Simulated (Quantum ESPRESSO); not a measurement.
# The valence band of RbClO3 as photoemission sees it, part 4 of 14

Wanted: projected DOS of RbClO3, weighted into photoemission and X-ray emission spectra, at several levels of theory.

Quantum ESPRESSO 7.5; DFT, PBEsol, plane waves, ultrasoft GBRV pseudopotentials, scalar-relativistic (the session's first sound run).

So far. Step 2 (The base run: self-consistent run): At this level the gap is 5.37 eV on the k-mesh of the self-consistent run, which can miss the band edges.

## (4) Projected DOS and spectra (continued)

The intensity has structure finer than the step of the table below, so its rows give means over 1 eV, whole bins alone (the curve runs from -25.0 to 1.44 eV). Peaks (eV: height): Cl K-beta -19.3: 46.3, -6.7: 99.8, -0.3: 24.5; Cl K-beta, E along x -19.3: 69.1, -6.6: 79.5; Cl K-beta, E along y -19.3: 69.1, -6.6: 79.5; Cl K-beta, E along z -10.7: 42.6, -7.0: 155, -0.3: 69.7; Cl L2,3 -24.6: 98.4, -10.7: 99.5, -0.3: 53.4.

Shapes are the site's partial DOS without matrix elements, which overweights lines from ligand s bands. Intensity against emission energy less the core level's binding energy, zero at the valence-band maximum; means over each step; 7 of 9 lines; values in % of the unpolarised maximum:

| emission energy less the core level's binding energy (eV) | Cl K-beta | Cl K-beta, E along x | Cl K-beta, E along y | Cl K-beta, E along z | Cl L2,3 | O K | O K, E along x |
| --- | --- | --- | --- | --- | --- | --- | --- |
| -24 | 3.54 | 2.23 | 2.23 | 6.18 | 65.0 | 1.94 | 2.56 |
| -23 | 3.20 | 3.47 | 3.47 | 2.66 | 18.6 | 0.672 | 0.871 |
| -22 | 4.63 | 6.26 | 6.26 | 1.40 | 7.25 | 0.397 | 0.498 |
| -21 | 9.92 | 14.4 | 14.4 | 1.00 | 3.85 | 0.490 | 0.599 |
| -20 | 28.7 | 42.7 | 42.7 | 0.899 | 2.45 | 1.43 | 1.74 |
| -19 | 40.0 | 59.7 | 59.7 | 0.910 | 1.76 | 2.22 | 2.70 |
| -18 | 16.1 | 23.7 | 23.7 | 0.955 | 1.37 | 0.709 | 0.850 |
| -17 | 6.35 | 8.98 | 8.98 | 1.10 | 1.18 | 0.324 | 0.377 |
| -16 | 3.54 | 4.64 | 4.64 | 1.36 | 1.14 | 0.250 | 0.281 |
| -15 | 2.56 | 2.94 | 2.94 | 1.80 | 1.26 | 0.251 | 0.273 |
| -14 | 2.32 | 2.18 | 2.18 | 2.63 | 1.68 | 0.298 | 0.316 |
| -13 | 2.73 | 1.85 | 1.85 | 4.49 | 2.98 | 0.426 | 0.438 |
| -12 | 4.83 | 1.83 | 1.83 | 10.8 | 9.51 | 0.919 | 0.898 |
| -11 | 12.7 | 2.19 | 2.19 | 33.6 | 65.4 | 4.18 | 3.89 |
| -10 | 11.9 | 3.06 | 3.06 | 29.6 | 43.8 | 3.35 | 3.26 |
| -9 | 13.0 | 6.05 | 6.05 | 26.9 | 7.54 | 3.33 | 3.69 |
| -8 | 29.5 | 15.8 | 15.8 | 56.9 | 4.27 | 6.80 | 7.67 |
| -7 | 84.6 | 58.0 | 58.0 | 138 | 3.52 | 30.6 | 35.1 |
| -6 | 58.4 | 51.1 | 51.1 | 73.1 | 2.48 | 22.5 | 26.6 |
| -5 | 13.8 | 11.6 | 11.6 | 18.2 | 0.770 | 3.89 | 4.34 |
| -4 | 5.71 | 4.53 | 4.53 | 8.08 | 0.574 | 7.91 | 8.50 |
| -3 | 4.49 | 3.65 | 3.65 | 6.16 | 0.796 | 62.8 | 67.9 |
| -2 | 7.17 | 6.81 | 6.81 | 7.88 | 1.70 | 55.7 | 44.4 |
| -1 | 13.3 | 5.81 | 5.81 | 28.2 | 10.3 | 67.0 | 61.7 |
| 0 | 17.8 | 1.55 | 1.55 | 50.2 | 29.1 | 42.1 | 30.2 |

Window up to 12.8 eV. Shell moments, by row:

| element | shell | occupied states an atom | centre of occupied part (eV) | rms width of occupied part (eV) | centre up to the window's top (eV) | rms width up to the window's top (eV) |
| --- | --- | --- | --- | --- | --- | --- |
| Rb | 4s | 1.915 | -24.23 | 0.0974 | -24.23 | 0.0974 |
| Rb | 5s | 0.2357 | -9.313 | 8.851 | 6.833 | 6.883 |
| Rb | 4p | 5.782 | -8.386 | 0.3729 | -8.386 | 0.3729 |
| Rb | 5p* | 0.6083 | -3.127 | 2.288 | 8.779 | 4.954 |
| Rb | 4d | 0.8104 | -10.49 | 9.141 | 7.785 | 6.32 |
| Cl | 3s | 1.48 | -17.18 | 8.645 | -10.99 | 13.25 |
| Cl | 3p | 3.39 | -10.4 | 6.585 | -3.38 | 9.964 |
| O | 2s | 1.749 | -15.91 | 6.191 | -13.44 | 9.253 |
| O | 2p | 4.824 | -3.672 | 4.412 | -1.852 | 5.823 |

Shapes are the site's partial DOS without matrix elements, which overweights lines from ligand s bands. Emission peaks, by row:

| line | energy (eV) | height (%) |
| --- | --- | --- |
| Cl K-beta | -19.29 | 46.31 |
| Cl K-beta | -10.64 | 15.84 |
| Cl K-beta | -6.688 | 100 |
| Cl K-beta | -0.2877 | 24.55 |
| Cl K-beta, E along x | -19.29 | 69.13 |
| Cl K-beta, E along x | -6.538 | 79.6 |
| Cl K-beta, E along x | -1.538 | 10.04 |
| Cl K-beta, E along y | -19.29 | 69.13 |
| Cl K-beta, E along y | -6.538 | 79.6 |
| Cl K-beta, E along y | -1.538 | 10.04 |
| Cl K-beta, E along z | -24.54 | 8.018 |
| Cl K-beta, E along z | -10.64 | 42.7 |
| Cl K-beta, E along z | -6.938 | 155.1 |
| Cl K-beta, E along z | -0.2877 | 69.83 |
| Cl L2,3 | -24.54 | 98.6 |
| Cl L2,3 | -10.64 | 100 |
| Cl L2,3 | -0.2877 | 53.85 |
| O K | -10.64 | 6.068 |
| O K | -6.538 | 43.12 |
| O K | -2.888 | 86.9 |
| O K | -1.538 | 100 |
| O K | -0.4877 | 90.61 |
| O K, E along x | -10.64 | 5.654 |
| O K, E along x | -6.538 | 50.59 |
| O K, E along x | -2.938 | 94.38 |
| O K, E along x | -1.538 | 73.67 |
| O K, E along x | -0.5377 | 89.41 |
| O K, E along y | -10.64 | 5.652 |
| O K, E along y | -6.538 | 50.6 |
| O K, E along y | -2.938 | 94.38 |
| O K, E along y | -1.538 | 73.63 |
| O K, E along y | -0.5377 | 89.41 |
| O K, E along z | -6.638 | 28.51 |
| O K, E along z | -2.888 | 72.03 |
| O K, E along z | -1.538 | 153.1 |
| O K, E along z | -0.2877 | 116.3 |

The broadened DOS, unweighted empty DOS by E, zero at the valence-band maximum; read off at these points:

| E (eV) | broadened DOS, unweighted empty DOS (states/eV/cell) |
| --- | --- |
| 4.500 | 3.5e-5 |
| 4.750 | 0.00183 |
| 5.000 | 0.0380 |
| 5.250 | 0.295 |
| 5.500 | 1.14 |
| 5.750 | 2.46 |
| 6.000 | 3.32 |
| 6.037 | 3.38 |
| 6.250 | 3.18 |
| 6.500 | 2.55 |
| 6.750 | 2.27 |
| 7.000 | 2.44 |
| 7.250 | 2.48 |
| 7.500 | 2.36 |
| 7.750 | 2.61 |
| 8.000 | 3.13 |
| 8.250 | 3.16 |
| 8.500 | 3.15 |
| 8.750 | 3.45 |
| 9.000 | 3.54 |
| 9.250 | 3.34 |
| 9.500 | 3.19 |
| 9.750 | 3.40 |
| 10.000 | 4.23 |
| 10.250 | 5.64 |
| 10.337 | 5.95 |
| 10.500 | 5.55 |
| 10.750 | 3.28 |
| 11.000 | 1.28 |
| 11.250 | 0.562 |
| 11.500 | 1.04 |
| 11.750 | 2.06 |
| 12.000 | 2.54 |

The spectra weight each projected shell by its atomic cross section (Dirac–Hartree–Slater) and angular factor, for unpolarised light with the analyser at 45° from the beam. Broadening, on top of any smearing of the DOS itself: a Gaussian of 0.3 eV and a Lorentzian of 0.2 eV plus 0.05 times the binding energy (full widths). Curves are cut 10 eV under the photon energy, above any shell that the free atom's threshold puts out of reach, or at the lower edge of the window: 7.3 eV at 21.2 eV, 25 eV at 150 eV, 25 eV at 250 eV, 25 eV at 1486.7 eV and 25 eV at 8047.8 eV. A star in tables and legends marks shells that hold the states left over by the projection (1.3 % of the filled ones), a stand-in for orbitals that the files don't project on. Dipole terms alone, which is rough above 3 keV; no background, satellites or final-state effects.

How the area divides among the shells (%):

| shell | 21.2 eV | 150 eV | 250 eV | 1486.7 eV | 8047.8 eV |
| --- | --- | --- | --- | --- | --- |
| Rb 4s | 0.0 | 2.8 | 4.3 | 12.4 | 30.2 |
| Rb 4p | 0.0 | 8.6 | 15.5 | 43.6 | 44.1 |
| Cl 3s | 0.0 | 3.1 | 4.2 | 7.5 | 9.0 |
| Cl 3p | 11.5 | 10.4 | 12.0 | 7.3 | 2.1 |
| O 2s | 0.0 | 24.1 | 28.4 | 23.3 | 13.5 |
| O 2p | 88.2 | 50.8 | 35.3 | 5.7 | 0.7 |

## (5) The base run: bands

The bands are solved at chosen points on the fixed potential.

bands.in reads:

```
&control
  calculation = 'bands'
  prefix = 'pes'
  outdir = './tmp'
  pseudo_dir = './pp'
  verbosity = 'high'
/
&system
  ibrav = 0
  nat = 5
  ntyp = 3
  ecutwfc = 40.0
  ecutrho = 200.0
  occupations = 'smearing'
  nbnd = 31
  smearing = 'fd'
  degauss = 0.00147
/
&electrons
  conv_thr = 3e-08
  mixing_beta = 0.5
  electron_maxstep = 120
  diago_full_acc = .true.
/
ATOMIC_SPECIES
Rb 85.4678 rb_pbesol_v1.uspp.F.UPF
Cl 35.4500 cl_pbesol_v1.4.uspp.F.UPF
O 15.9990 o_pbesol_v1.2.uspp.F.UPF
CELL_PARAMETERS angstrom
 3.046000000 1.758608920 2.724333333
 -3.046000000 1.758608920 2.724333333
 0.000000000 -3.517217840 2.724333333
ATOMIC_POSITIONS crystal
Rb 0.000000000 0.000000000 0.000000000
Cl 0.466800000 0.466800000 0.466800000
O 0.138900000 0.527700000 0.527700000
O 0.527700000 0.527700000 0.138900000
O 0.527700000 0.138900000 0.527700000
K_POINTS crystal
87
 0.00000000 0.00000000 0.00000000 1
 0.04166667 0.04166667 0.04166667 1
 0.08333333 0.08333333 0.08333333 1
 0.12500000 0.12500000 0.12500000 1
 0.16666667 0.16666667 0.16666667 1
 0.20833333 0.20833333 0.20833333 1
 ! [... 79 more points ...]
 0.04166667 0.00000000 0.04166667 1
 0.00000000 0.00000000 0.00000000 1
```

Launch:

```
OMP_NUM_THREADS=1 mpirun -n 4 pw.x -nk 4 -in bands.in > bands.out
```

Log:

```text
[banner, memory and clock lines left out]
Program PWSCF v.7.5 starts

          URL

     Atomic positions and unit cell read from directory:
     ./tmp/pes.save/

     Message from routine setup:
     using ibrav=0 with symmetry is DISCOURAGED, use correct ibrav instead

     G-vector sticks info

     bravais-lattice index     =            0
     lattice parameter (alat)  =       8.4072  a.u.
     unit-cell volume          =     590.8909 (a.u.)^3
     number of atoms/cell      =            5
     number of atomic types    =            3
     number of electrons       =        34.00
     number of Kohn-Sham states=           31
     kinetic-energy cutoff     =      40.0000  Ry
     charge density cutoff     =     200.0000  Ry
     Exchange-correlation= SLA  PW   PSX  PSC
                           (   1   4  10   8   0   0   0)

     celldm(1)=   8.407224  celldm(2)=   0.000000  celldm(3)=   0.000000
     celldm(4)=   0.000000  celldm(5)=   0.000000  celldm(6)=   0.000000

     crystal axes: (cart. coord. in units of alat)
               a(1) = (   0.684662   0.395290   0.612360 )
               a(2) = (  -0.684662   0.395290   0.612360 )
               a(3) = (   0.000000  -0.790579   0.612360 )

     reciprocal axes: (cart. coord. in units 2 pi/alat)
               b(1) = (  0.730288  0.421632  0.544343 )
               b(2) = ( -0.730288  0.421632  0.544343 )
               b(3) = (  0.000000 -0.843263  0.544343 )

     PseudoPot. # 1 for Rb read from file:
     ./pp/rb_pbesol_v1.uspp.F.UPF
     Pseudo is Ultrasoft + core correction, Zval =  9.0
     Generated by new atomic code, or converted to UPF format
     Using radial grid of  881 points,  6 beta functions with:
                l(1) =   0
                l(2) =   0
                l(3) =   1
                l(4) =   1
                l(5) =   2
                l(6) =   2
     Q(r) pseudized with  8 coefficients,  rinner =    1.900   1.900   1.900
                                                       1.900   1.900

     PseudoPot. # 2 for Cl read from file:
     ./pp/cl_pbesol_v1.4.uspp.F.UPF
     Pseudo is Ultrasoft + core correction, Zval =  7.0
     Generated by new atomic code, or converted to UPF format
     Using radial grid of  909 points,  6 beta functions with:
                l(1) =   0
                l(2) =   0
                l(3) =   1
                l(4) =   1
                l(5) =   2
                l(6) =   2
     Q(r) pseudized with  8 coefficients,  rinner =    1.300   1.300   1.300
                                                       1.300   1.300

     PseudoPot. # 3 for O  read from file:
     ./pp/o_pbesol_v1.2.uspp.F.UPF
     Pseudo is Ultrasoft + core correction, Zval =  6.0
     Generated by new atomic code, or converted to UPF format
     Using radial grid of  737 points,  5 beta functions with:
                l(1) =   0
                l(2) =   0
                l(3) =   1
                l(4) =   1
                l(5) =   2
     Q(r) pseudized with  8 coefficients,  rinner =    0.900   0.900   0.900
                                                       0.900   0.900

     atomic species   valence    mass     pseudopotential
     Rb                9.00    85.46780     Rb( 1.00)
     Cl                7.00    35.45000     Cl( 1.00)
     O                 6.00    15.99900     O ( 1.00)

      6 Sym. Ops. (no inversion) found

                                    s                        frac. trans.

      isym =  1     identity

 cryst.   s( 1) = (     1          0          0      )
                  (     0          1          0      )
                  (     0          0          1      )

 cart.    s( 1) = (  1.0000000 -0.0000000  0.0000000 )
                  ( -0.0000000  1.0000000 -0.0000000 )
                  ( -0.0000000 -0.0000000  1.0000000 )

      isym =  2     120 deg rotation - cryst. axis [0,0,1]

 cryst.   s( 2) = (     0          1          0      )
                  (     0          0          1      )
                  (     1          0          0      )

 cart.    s( 2) = ( -0.5000000 -0.8660254  0.0000000 )
                  (  0.8660254 -0.5000000 -0.0000000 )
                  (  0.0000000  0.0000000  1.0000000 )

      isym =  3     120 deg rotation - cryst. axis [0,0,-1]

 cryst.   s( 3) = (     0          0          1      )
                  (     1          0          0      )
                  (     0          1          0      )

 cart.    s( 3) = ( -0.5000000  0.8660254  0.0000000 )
                  ( -0.8660254 -0.5000000 -0.0000000 )
                  (  0.0000000  0.0000000  1.0000000 )

      isym =  4     inv. 180 deg rotation - cart. axis [1,0,0]

 cryst.   s( 4) = (     0          1          0      )
                  (     1          0          0      )
                  (     0          0          1      )

 cart.    s( 4) = ( -1.0000000 -0.0000000  0.0000000 )
                  (  0.0000000  1.0000000 -0.0000000 )
                  (  0.0000000 -0.0000000  1.0000000 )

      isym =  5     inv. 180 deg rotation - cryst. axis [0,1,0]

 cryst.   s( 5) = (     1          0          0      )
                  (     0          0          1      )
                  (     0          1          0      )

 cart.    s( 5) = (  0.5000000  0.8660254  0.0000000 )
                  (  0.8660254 -0.5000000 -0.0000000 )
                  ( -0.0000000  0.0000000  1.0000000 )

      isym =  6     inv. 180 deg rotation - cryst. axis [1,1,0]

 cryst.   s( 6) = (     0          0          1      )
                  (     0          1          0      )
                  (     1          0          0      )

 cart.    s( 6) = (  0.5000000 -0.8660254  0.0000000 )
                  ( -0.8660254 -0.5000000 -0.0000000 )
                  (  0.0000000  0.0000000  1.0000000 )

   Cartesian axes

     site n.     atom                  positions (alat units)
         1        Rb     tau(   1) = (   0.0000000   0.0000000   0.0000000  )
         2        Cl     tau(   2) = (  -0.0000000  -0.0000000   0.8575483  )
         3        O      tau(   3) = (  -0.2661965  -0.1536886   0.7313410  )
         4        O      tau(   4) = (  -0.0000000   0.3073773   0.7313410  )
         5        O      tau(   5) = (   0.2661965  -0.1536886   0.7313410  )

   Crystallographic axes

     site n.     atom                  positions (cryst. coord.)
         1        Rb     tau(   1) = (  0.0000000  0.0000000  0.0000000  )
         2        Cl     tau(   2) = (  0.4668000  0.4668000  0.4668000  )
         3        O      tau(   3) = (  0.1389000  0.5277000  0.5277000  )
         4        O      tau(   4) = (  0.5277000  0.5277000  0.1389000  )
         5        O      tau(   5) = (  0.5277000  0.1389000  0.5277000  )

[...]
-21.5540 -21.0456 -16.0881 -16.0881  -7.1707  -5.2686  -5.2273  -5.2273
    -3.9962  -3.7292  -3.7292   0.5054   0.5054   1.5387   1.5387   2.5181
     2.5188   9.0730  10.4185  10.4185  10.9038  10.9038  11.1004  13.5383
    13.5383  13.8021  15.6409  16.1116  16.1116  18.3166  18.3166

          k = 0.0000 0.0000 0.1361 (  2558 PWs)   bands (ev):

   -21.5460 -21.0487 -16.0929 -16.0929  -7.2178  -5.2484  -5.2379  -5.2379
    -3.9821  -3.6952  -3.6952   0.4777   0.4777   1.5470   1.5470   2.5321
     2.5349   9.1521  10.3038  10.3038  11.0027  11.0027  11.0989  13.5766
    13.5766  13.6943  15.5016  16.1334  16.1334  18.4900  18.4900

          k = 0.0000 0.0000 0.2041 (  2540 PWs)   bands (ev):

   -21.5335 -21.0534 -16.1007 -16.1007  -7.2893  -5.2545  -5.2545  -5.2228
    -3.9564  -3.6420  -3.6420   0.4355   0.4355   1.5612   1.5612   2.5545
     2.5613   9.2790  10.1290  10.1290  11.0923  11.1650  11.1650  13.5176
    13.6150  13.6150  15.4480  16.1846  16.1846  18.7607  18.7607

          k = 0.0000 0.0000 0.2722 (  2537 PWs)   bands (ev):

   -21.5173 -21.0592 -16.1107 -16.1107  -7.3767  -5.2759  -5.2759  -5.2025
    -3.9160  -3.5738  -3.5738   0.3840   0.3840   1.5812   1.5812   2.5838
     2.5983   9.4371   9.9116   9.9116  11.0883  11.3892  11.3892  13.3162
    13.6287  13.6287  15.5073  16.2735  16.2735  19.0911  19.0911

          k =-0.0000 0.0000 0.3402 (  2527 PWs)   bands (ev):

   -21.4989 -21.0653 -16.1223 -16.1223  -7.4705  -5.3004  -5.3004  -5.1986
[...]
13.6028  13.6028  15.6308  16.3923  16.3923  19.2062  19.2062

          k = 0.0000 0.0000 0.4083 (  2530 PWs)   bands (ev):

[...]
13.5388  13.5388  15.7440  16.5096  16.5096  18.4691  18.9129

          k =-0.0000-0.0000 0.4763 (  2527 PWs)   bands (ev):

[...]
13.4526  13.4526  15.7630  16.5678  16.5678  17.5815  18.6170

          k = 0.0000 0.0000 0.5443 (  2503 PWs)   bands (ev):

[...]
13.3829  13.3829  15.6162  16.4941  16.4941  16.8460  18.4304

          k = 0.0000 0.0000 0.6124 (  2521 PWs)   bands (ev):

[...]
13.4932  13.4932  15.3047  16.2528  16.2528  16.3166  18.3823

          k =-0.0000 0.0000 0.6804 (  2521 PWs)   bands (ev):

[...]
13.9055  13.9055  14.9600  15.8800  15.8800  15.9540  18.4237

          k = 0.0000 0.0000 0.7485 (  2494 PWs)   bands (ev):

[...]
14.3919  14.3919  14.7238  15.4354  15.4354  15.7167  18.4827

          k = 0.0000 0.0000 0.8165 (  2494 PWs)   bands (ev):

[...]
14.6451  14.7759  14.7759  15.0653  15.0653  15.6291  18.5084

          k = 0.0068 0.0000 0.8165 (  2494 PWs)   bands (ev):

[...]
14.6437  14.7718  14.7731  15.0681  15.0703  15.6309  18.5083

          k = 0.0135 0.0000 0.8165 (  2492 PWs)   bands (ev):

[...]
14.6393  14.7600  14.7660  15.0761  15.0846  15.6363  18.5080

          k = 0.0203 0.0000 0.8165 (  2490 PWs)   bands (ev):

[...]
14.6310  14.7420  14.7570  15.0876  15.1065  15.6453  18.5075

          k = 0.0270 0.0000 0.8165 (  2490 PWs)   bands (ev):

[...]
k = 0.0338 0.0000 0.8165 (  2492 PWs)   bands (ev):

[...]
k = 0.0406 0.0000 0.8165 (  2492 PWs)   bands (ev):

[...]
k = 0.0811-0.0000 0.8165 (  2494 PWs)   bands (ev):

[...]
k = 0.6897-0.3514 0.2722 (  2494 PWs)   bands (ev):

[...]
k = 0.6627-0.3045 0.2722 (  2508 PWs)   bands (ev):

[...]
k = 0.6356-0.2577 0.2722 (  2520 PWs)   bands (ev):

[...]
k = 0.6086-0.2108 0.2722 (  2524 PWs)   bands (ev):

[...]
k = 0.5815-0.1640 0.2722 (  2520 PWs)   bands (ev):

[...]
k = 0.5545-0.1171 0.2722 (  2522 PWs)   bands (ev):

[...]
k = 0.5274-0.0703 0.2722 (  2522 PWs)   bands (ev):

[...]
k = 0.5004-0.0234 0.2722 (  2516 PWs)   bands (ev):

[...]
k = 0.1521 0.0878 0.1134 (  2541 PWs)   bands (ev):

[...]
k = 0.1217 0.0703 0.0907 (  2554 PWs)   bands (ev):

[...]
k = 0.0913 0.0527 0.0680 (  2556 PWs)   bands (ev):

[...]
k = 0.0609 0.0351 0.0454 (  2555 PWs)   bands (ev):

[...]
k = 0.0304 0.0176 0.0227 (  2564 PWs)   bands (ev):

[...]
k = 0.0000 0.0000 0.0000 (  2567 PWs)   bands (ev):

[...]
k = 0.0575 0.0000-0.0000 (  2565 PWs)   bands (ev):

[...]
k = 0.1150-0.0000-0.0000 (  2559 PWs)   bands (ev):

[...]
k = 0.1724 0.0000-0.0000 (  2549 PWs)   bands (ev):

[...]
k = 0.2299 0.0000 0.0000 (  2539 PWs)   bands (ev):

[...]
k = 0.2874-0.0000 0.0000 (  2531 PWs)   bands (ev):

[...]
k = 0.3449 0.0000-0.0000 (  2532 PWs)   bands (ev):

[...]
k = 0.4023-0.0000-0.0000 (  2514 PWs)   bands (ev):

[...]
k = 0.4598-0.0000-0.0000 (  2510 PWs)   bands (ev):

[...]
k = 0.5173-0.0000 0.0000 (  2510 PWs)   bands (ev):

[...]
k = 0.5748-0.0000 0.0000 (  2516 PWs)   bands (ev):

[...]
k = 0.6323 0.0000-0.0000 (  2512 PWs)   bands (ev):

[...]
k = 0.6897 0.0000-0.0000 (  2510 PWs)   bands (ev):

[...]
k = 0.3854-0.1757 0.5443 (  2510 PWs)   bands (ev):

[...]
k = 0.3837-0.1786 0.5443 (  2510 PWs)   bands (ev):

[...]
k = 0.3820-0.1815 0.5443 (  2510 PWs)   bands (ev):

[...]
k = 0.3804-0.1845 0.5443 (  2508 PWs)   bands (ev):

[...]
k = 0.2434-0.1405 0.3629 (  2519 PWs)   bands (ev):

[...]
k = 0.2130-0.1230 0.3175 (  2527 PWs)   bands (ev):

[...]
13.4574  13.6101  15.2342  16.1261  16.9327  18.5057  18.5089

          k = 0.1826-0.1054 0.2722 (  2533 PWs)   bands (ev):

[...]
13.4507  13.5872  15.2741  16.1897  16.7764  18.6412  18.7510

          k = 0.1521-0.0878 0.2268 (  2537 PWs)   bands (ev):

[...]
13.4946  13.5664  15.3183  16.1976  16.5816  18.6663  18.6873

          k = 0.1217-0.0703 0.1814 (  2543 PWs)   bands (ev):

[...]
13.5492  13.6162  15.3775  16.1770  16.3997  18.5165  18.6179

          k = 0.0913-0.0527 0.1361 (  2559 PWs)   bands (ev):

[...]
13.5365  13.7457  15.4631  16.1487  16.2594  18.3790  18.4945

          k = 0.0609-0.0351 0.0907 (  2559 PWs)   bands (ev):

[...]
-3.9950  -3.7045  -3.7013   0.4886   0.4895   1.4989   1.5538   2.5168
     2.5441   9.1499  10.3351  10.3836  10.9443  11.0134  11.1137  13.4590
    13.5283  13.8181  15.5745  16.1251  16.1687  18.2859  18.3732

          k = 0.0304-0.0176 0.0454 (  2564 PWs)   bands (ev):

   -21.5545 -21.0457 -16.0882 -16.0868  -7.1645  -5.2795  -5.2259  -5.2188
    -3.9990  -3.7316  -3.7308   0.5083   0.5087   1.5258   1.5405   2.5142
     2.5214   9.0730  10.4260  10.4389  10.8893  10.9078  11.1035  13.5039
    13.5239  13.8364  15.6791  16.1108  16.1209  18.2534  18.2876

          k = 0.0000 0.0000 0.0000 (  2567 PWs)   bands (ev):

   -21.5567 -21.0445 -16.0864 -16.0864  -7.1543  -5.2761  -5.2236  -5.2236
    -4.0007  -3.7408  -3.7408   0.5151   0.5151   1.5359   1.5359   2.5133
     2.5134   9.0464  10.4589  10.4589  10.8704  10.8704  11.1001  13.5226
    13.5226  13.8356  15.7231  16.1063  16.1063  18.2568  18.2568

     XML data file, pseudopotentials, collected wavefunctions

                                        0.00s GPU  (    1070 calls)
```

The job ended after 16 s (4 MPI ranks of AMD EPYC 9R14 (Zen 4), shared host).

Numbers from this step:

| Item | Value |
| --- | --- |
| gap on the path | 5.370 eV |
| least direct gap on the path | 5.370 eV |
| valence top on path | 0 eV |

(Continued in part 5 of 14.)

[Logs are printed without paths, hosts, clocks, repeated set-up lines and the standing remarks that a program may print on its own settings, such as how far it seeks lower states.]

[Hosts, paths, dates, database ids (printed as entryN), source tags and the programs' standing remarks are cut or masked in the printed files.]

[Maps of the electrostatic potential energy from the unnamed code leave out the sawtooth potential of an applied field or a dipole correction, so their vacuum need not be flat; work functions include it.]

[Peak lists hold at most the 14 tallest peaks of each spectrum; further lines can be left out.]
